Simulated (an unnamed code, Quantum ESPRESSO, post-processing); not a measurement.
# Work function of Pt(111), 5 layers, part 2 of 2

Aim: the work function of each face of Pt(111), 5 layers, and how it moves with functional, pseudopotentials and boundary condition.

Quantum ESPRESSO 7.5; plane-wave DFT, PBE, GBRV ultrasoft pseudopotentials; geometry and cross-check by the unnamed code with PAW datasets.

So far. Step 10 (Electrostatic potential): The upper face goes from 5.738 eV (PBE, GBRV) to 5.571 eV, a change of -0.168 eV. Step 12 (Potential by pp.x): The upper face goes from 5.738 eV (PBE, GBRV) to 5.864 eV, a change of +0.126 eV.

**14. Electrostatic potential**

Input file sssp-pbe.pot.in:

```
&inputpp
  prefix = 'sssp-pbe'
  outdir = './out'
  filplot = 'sssp-pbe.pot.dat'
  plot_num = 11
/
```

Command:

```console
$ OMP_NUM_THREADS=1 mpirun -n 4 pp.x -in sssp-pbe.pot.in > sssp-pbe.pot.out
```

Read from the output:

```
work function of the upper face                                       : 5.740 eV
slope of the potential above                                          : 1.20e-4 eV/Å
upper vacuum line continued to the top atoms, over the Fermi level    : 5.739 eV
work function of the lower face                                       : 5.740 eV
slope of the potential below                                          : -1.43e-4 eV/Å
lower vacuum line continued to the bottom atoms, over the Fermi level : 5.739 eV
```

The upper face goes from 5.738 eV (PBE, GBRV) to 5.740 eV, a change of +0.002 eV; the files are those of the first run, so only the cutoffs change.

**15. All levels side by side**

All levels:

| level | upper face (eV) | lower face (eV) | dipole (e Å) | CPU time (s) |
| --- | --- | --- | --- | --- |
| QE PBE GBRV, periodic | 5.738 | 5.738 | - | - |
| QE PBE GBRV, ESM bc1 | 5.738 | 5.737 | - | - |
| QE RPBE GBRV ultrasoft, periodic | 5.571 | 5.57 | - | - |
| QE Wu-Cohen GBRV ultrasoft, periodic | 5.864 | 5.864 | - | - |
| QE PBE SSSP efficiency, periodic | 5.74 | 5.74 | - | - |
| unnamed-code PBE PAW, sawtooth (time of the whole relaxation) | 5.729 | 5.729 | -1.19e-5 | 48.87 |

The times are CPU seconds on a shared host.

**16. Self-consistent run, with ecutwfc = 26 and ecutrho = 130**

How much does a setting matter? One run is repeated with a change.

Level of this step: plane-wave DFT, PBE, GBRV ultrasoft pseudopotentials (Quantum ESPRESSO 7.5).

Input file esm.w0.in:

```
&control
  prefix = 'esm.w0'
  outdir = './out'
  pseudo_dir = './pseudo'
  calculation = 'scf'
  tprnfor = .true.
/
&system
  ibrav = 0
  nat = 5
  ntyp = 1
  ecutwfc = 26
  ecutrho = 130
  occupations = 'smearing'
  smearing = 'mv'
  degauss = 0.02
  assume_isolated = 'esm'
  esm_bc = 'bc1'
/
&electrons
  conv_thr = 1e-07
  mixing_beta = 0.4
  electron_maxstep = 120
  mixing_mode = 'local-TF'
/
ATOMIC_SPECIES
  Pt  195.0840  pt_pbe_v1.4.uspp.F.UPF
CELL_PARAMETERS angstrom
  2.77185858225975 0.00000000002887 0.00000000000000
  1.38592929110487 2.40049994794929 0.00000000000000
  0.00000000000000 0.00000000000000 25.05285222090000
ATOMIC_POSITIONS crystal
  Pt  0.666666666667 0.666666666667 -0.185907632749
  Pt  0.000000000000 -0.000000000000 -0.092341273431
  Pt  0.333333333333 0.333333333333 -0.000000037527
  Pt  0.666666666667 0.666666666667 0.092341227019
  Pt  -0.000000000000 0.000000000000 0.185907632749
K_POINTS automatic
  12 12 1 0 0 0
```

Command:

```console
$ OMP_NUM_THREADS=1 mpirun -n 4 pw.x -nk 4 -in esm.w0.in > esm.w0.out
```

The changed values were drawn from a wide range, not chosen for quality; the comparison shows what they did here together.

Beside the run it was changed from:

| quantity | this run | unchanged run | difference |
| --- | --- | --- | --- |
| vacuum line at the upper end of the cell, over the Fermi level (eV) | 5.763 | 5.738 | 0.024 |
| vacuum line at the lower end of the cell, over the Fermi level (eV) | 5.762 | 5.737 | 0.024 |
| free energy (eV) | -14329.99 | -14332.04 | 2.1 |
| SCF iterations | 20 | 22 |  |

The free energy moves by +4.1e+02 meV an atom.

Levels move by up to 24 meV, a modest change.

**17. Ground state, with input_dft = pbe-sol**

Another try, with an input changed as a hurried user might.

Input file esm.bad.in:

```
&control
  prefix = 'esm.bad'
  outdir = './out'
  pseudo_dir = './pseudo'
  calculation = 'scf'
  tprnfor = .true.
/
&system
  ibrav = 0
  nat = 5
  ntyp = 1
  ecutwfc = 40
  ecutrho = 200
  occupations = 'smearing'
  smearing = 'mv'
  degauss = 0.02
  assume_isolated = 'esm'
  esm_bc = 'bc1'
  input_dft = 'pbe-sol'
/
&electrons
  conv_thr = 1e-07
  mixing_beta = 0.4
  electron_maxstep = 75
  mixing_mode = 'local-TF'
/
ATOMIC_SPECIES
  Pt  195.0840  pt_pbe_v1.4.uspp.F.UPF
CELL_PARAMETERS angstrom
  2.77185858225975 0.00000000002887 0.00000000000000
  1.38592929110487 2.40049994794929 0.00000000000000
  0.00000000000000 0.00000000000000 25.05285222090000
ATOMIC_POSITIONS crystal
  Pt  0.666666666667 0.666666666667 -0.185907632749
  Pt  0.000000000000 -0.000000000000 -0.092341273431
  Pt  0.333333333333 0.333333333333 -0.000000037527
  Pt  0.666666666667 0.666666666667 0.092341227019
  Pt  -0.000000000000 0.000000000000 0.185907632749
K_POINTS automatic
  12 12 1 0 0 0
```

Command:

```console
$ OMP_NUM_THREADS=1 mpirun -n 4 pw.x -nk 4 -in esm.bad.in > esm.bad.out
```

The run ended without convergence. The estimated SCF accuracy went from 587 Ry in the first cycle kept to 3.1e-07 Ry at best and 3.4e-07 Ry in the last. The change made on purpose: a functional name that isn't on the program's list.

More iterations help only where the error still falls; otherwise the mixing, the start or the set-up has to change.

**18. Worked from the printed numbers**

In the first self-consistent run, on its own zero, the Fermi level is 7.003 eV and the upper vacuum level 12.742 eV: φ = 12.742 − (7.003) = 5.739 eV.

**19. Outcome**

```yaml
work_function_of_the_upper_face_pbe_gbrv: 5.74 eV
work_function_of_the_lower_face_pbe_gbrv: 5.74 eV
upper_face_by_esm: 5.74 eV
upper_face_by_dft: 5.73 eV
```

**Reading.** At the first level (PBE, GBRV ultrasoft) the work function comes to 5.74 eV on both faces. ESM differs from the periodic treatment by -0 meV on the upper face and -1 meV on the lower. Over the levels tried the upper face spans 5.57 eV (QE RPBE GBRV ultrasoft, periodic) to 5.86 eV (QE Wu-Cohen GBRV ultrasoft, periodic). Quantum ESPRESSO and the unnamed code give 5.74 and 5.73 eV for the upper face, which agree. The unnamed code ran with Fermi-Dirac smearing of 0.1 eV against cold smearing of 0.02 Ry, which alone can move a level by some tens of meV. With 12×12 points and so few layers the values hold to some 0.05 to 0.1 eV. The slab is cut at a tabulated measured bulk lattice constant, given to two decimals. Spin-orbit coupling is left out; depending on the atoms that carry the levels of interest, it can split and shift them by tenths of an eV to an eV or more.

Computed beside measured:

```
                             quantity  measured      QE PBE GBRV  QE PBE GBRV, ESM bc1     QE RPBE GBRV  QE Wu-Cohen GBRV  QE PBE SSSP efficiency  unnamed PBE PAW
work function (clean (111) face) (eV)      5.91  5.74 (-0.17 eV)       5.74 (-0.17 eV)  5.57 (-0.34 eV)   5.86 (-0.05 eV)         5.74 (-0.17 eV)  5.73 (-0.18 eV)
```

Measured values from arxiv:1902.07811 (2019).

Verdict: For the work function, of the levels listed nearest comes QE Wu-Cohen GBRV (-0.05 eV, good agreement) and farthest QE RPBE GBRV (-0.34 eV, fair agreement). The grades are ours: good and fair within 3 and 7 % for the work function. Other measurements of the same face can differ from the value quoted by 0.1 to 0.2 eV.

[Logs are printed without paths, hosts, clocks, repeated set-up lines and the standing remarks that a program may print on its own settings, such as how far it seeks lower states.]

[Hosts, paths, dates, database ids (printed as entryN), source tags and the programs' standing remarks are cut or masked in the printed files.]

[Maps of the electrostatic potential energy from the unnamed code leave out the sawtooth potential of an applied field or a dipole correction, so their vacuum need not be flat; planar profiles and work functions include it.]
